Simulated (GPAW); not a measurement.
## PbS (R3m): changed settings of a GW run in GPAW

A base run on PbS (R3m), then changed inputs.

Method: LDA and many-body steps on it, plane waves, in GPAW 26.7.0.

Most raw output is cut from this account.

## (1) Starting point

Symmetry: R3m, No. 160, trigonal system. Conventional cell: a = 4.225 Å, b = 4.225 Å, c = 10.356 Å, α = 90.00°, β = 90.00°, γ = 120.00°. Pb has 6 S at 2.96 to 3.02 Å nearest. S has 6 Pb at 2.96 to 3.02 Å nearest. Farther neighbours and most contacts between anions are not listed.

As a file:

```cif
data_structure
_symmetry_space_group_name_H-M 'P 1'
_symmetry_Int_Tables_number 1
_cell_length_a 4.2269
_cell_length_b 4.2269
_cell_length_c 4.2269
_cell_angle_alpha 59.975
_cell_angle_beta 59.975
_cell_angle_gamma 59.975
_cell_volume 53.37
loop_
_atom_site_label
_atom_site_type_symbol
_atom_site_fract_x
_atom_site_fract_y
_atom_site_fract_z
_atom_site_occupancy
Pb1 Pb 0.98057 0.98057 0.98057 1
S2 S 0.47504 0.47504 0.47504 1
```

The cell and positions are those that the Materials Project relaxed with its own functionals (PBE, PBE+U or r2SCAN), kept fixed. This is not the form that PbS usually takes at ambient conditions. Spin-orbit coupling is left out unless a step names it.

## (2) Base

This step: GPAW 26.7.0; G0W0 on LDA, plane waves, PAW.

Now the one-shot GW correction: screening in the RPA, then the self-energy of the levels asked for.

File run.py:

```python
import json
import numpy as np
from gpaw.mpi import world
from gpaw.response.g0w0 import G0W0

gw = G0W0('full.gpw',
    filename='gw',
    kpts=[0, 6],
    bands=(8, 12),
    ecut=39,
    nbands=29,
    integrate_gamma='WS',
    ppa=True)
gw.calculate()
res = {mode: {k: v for k, v in r.items() if k != 'sigma_eskwn'}
       for mode, r in gw.all_results.items()}

if world.rank == 0:
    with open('result.json', 'w') as f:
        json.dump(res, f, default=lambda x: x.tolist())
```

Command:

```console
> mpirun -n 4 gpaw python run.py
```

The job ended after 12 s (4 MPI ranks of Arm Neoverse V1, shared host; peak memory 1.3 GiB).

Numbers from this step:

* G0W0 gap on the points computed: 0.2034 eV
* least direct G0W0 gap on the computed points: 0.2034 eV
* Z at the valence top: 0.7832
* Z at the conduction bottom: 0.8049
* starting gap on the mesh: 0.2868 eV
* k of the valence top: 0.5, 0, 0
* k of the conduction bottom: 0.5, 0, 0

The gap on the mesh goes from 0.29 eV to 0.20 eV, a correction of −0.08 eV.

## (3) Treatment of q = 0

run.py, as its differences from that of step 2:

```diff
@@ -9,5 +9,5 @@
     bands=(8, 12),
-    ecut=39,
-    nbands=29,
-    integrate_gamma='WS',
+    ecut=52,
+    nbands=45,
+    integrate_gamma='1BZ',
     ppa=True)
```

Command:

```console
> mpirun -n 4 gpaw python run.py
```

It took 4.7 min on 4 MPI ranks; peak memory 1.3 GiB.

This step gave:

| Item | Value |
| --- | --- |
| G0W0 gap on the points computed | 0.2481 eV |
| least direct G0W0 gap on the computed points | 0.2481 eV |
| Z at the valence top | 0.7822 |
| Z at the conduction bottom | 0.8036 |
| starting gap on the mesh | 0.2868 eV |
| k of the valence top | 0.5, 0, 0 |
| k of the conduction bottom | 0.5, 0, 0 |

Against G0W0 in GPAW (4×4×4 mesh, 29 bands, screening to 39 eV, Godby-Needs plasmon pole), the gap moves by +0.045 eV.

## (4) More bands than the file holds

run.py, as its differences from that of step 3:

```diff
@@ -10,4 +10,4 @@
     ecut=52,
-    nbands=45,
-    integrate_gamma='1BZ',
+    nbands=567,
+    integrate_gamma='WS',
     ppa=True)
```

Command:

```console
> mpirun -n 4 gpaw python run.py
```

Run time: 13 s. Hardware: 4 MPI ranks; peak memory 1 GiB.

The run stopped with an error after 13 s.

The program's words: AssertionError: Increase GS-nbands or decrease chi0-nbands!

The fault put into this input: more bands than the file holds.

## (5) Side by side

Times are wall times on 4 MPI ranks of Arm Neoverse V1, shared host, good to a factor of about two.

| run | mesh | bands | screening cutoff (eV) | DFT gap (eV) | gap on the mesh (eV) | direct (eV) | time |
| --- | --- | --- | --- | --- | --- | --- | --- |
| base | 4×4×4 | 29 | 39 | 0.287 | 0.203 | 0.203 | 12 s |
| treatment of q = 0 | 4×4×4 | 45 | 52 | 0.287 | 0.248 | 0.248 | 4.7 min |

## (6) What came out

```
base               : 0.203 eV
treatment of q = 0 : 0.248 eV
known limits       : not at the basis limit; model gap, bands may invert with spin-orbit coupling; no spin-orbit coupling; coarse k mesh
```

What this shows: Treatment of q = 0: +0.045 eV against base (keys changed: ecut_chi, nbands and integrate_gamma; the shift is their joint effect). Bands and cutoff are finite, so the gap is not at the basis limit. The miss can reach some tenths of an eV and take either sign; the mesh is an error of its own. These stock PAW sets were not made for GW. In the G0W0 runs levels were corrected at 2 k points alone, so a gap called «on the mesh» is the least over those, and an edge elsewhere would be missed. The 4×4×4 mesh is coarse for this cell, which bears on the long-range parts of exchange and screening. Where an edge is built on 6p states of lead, bismuth or thallium, scalar-relativistic gaps usually stand too wide, by a few tenths to over one eV. With atoms this heavy and so narrow a gap, spin-orbit coupling can invert the bands. These scalar-relativistic gaps are then model values, not to be set against experiment, and a spin-orbit change taken from DFT can't simply be added.

[Paths, hosts, dates, memory and timing lines, banners, echoed tables and standing remarks are left out of the program output.]

[Logs are printed without paths, hosts, clocks, repeated set-up lines and the standing remarks that a program may print on its own settings, such as how far it seeks lower states.]

[Runs of the session that timed out or met a known fault of the program may be left out.]

[Hosts, paths, dates, database ids (printed as entryN), source tags and the programs' standing remarks are cut or masked in the printed files.]
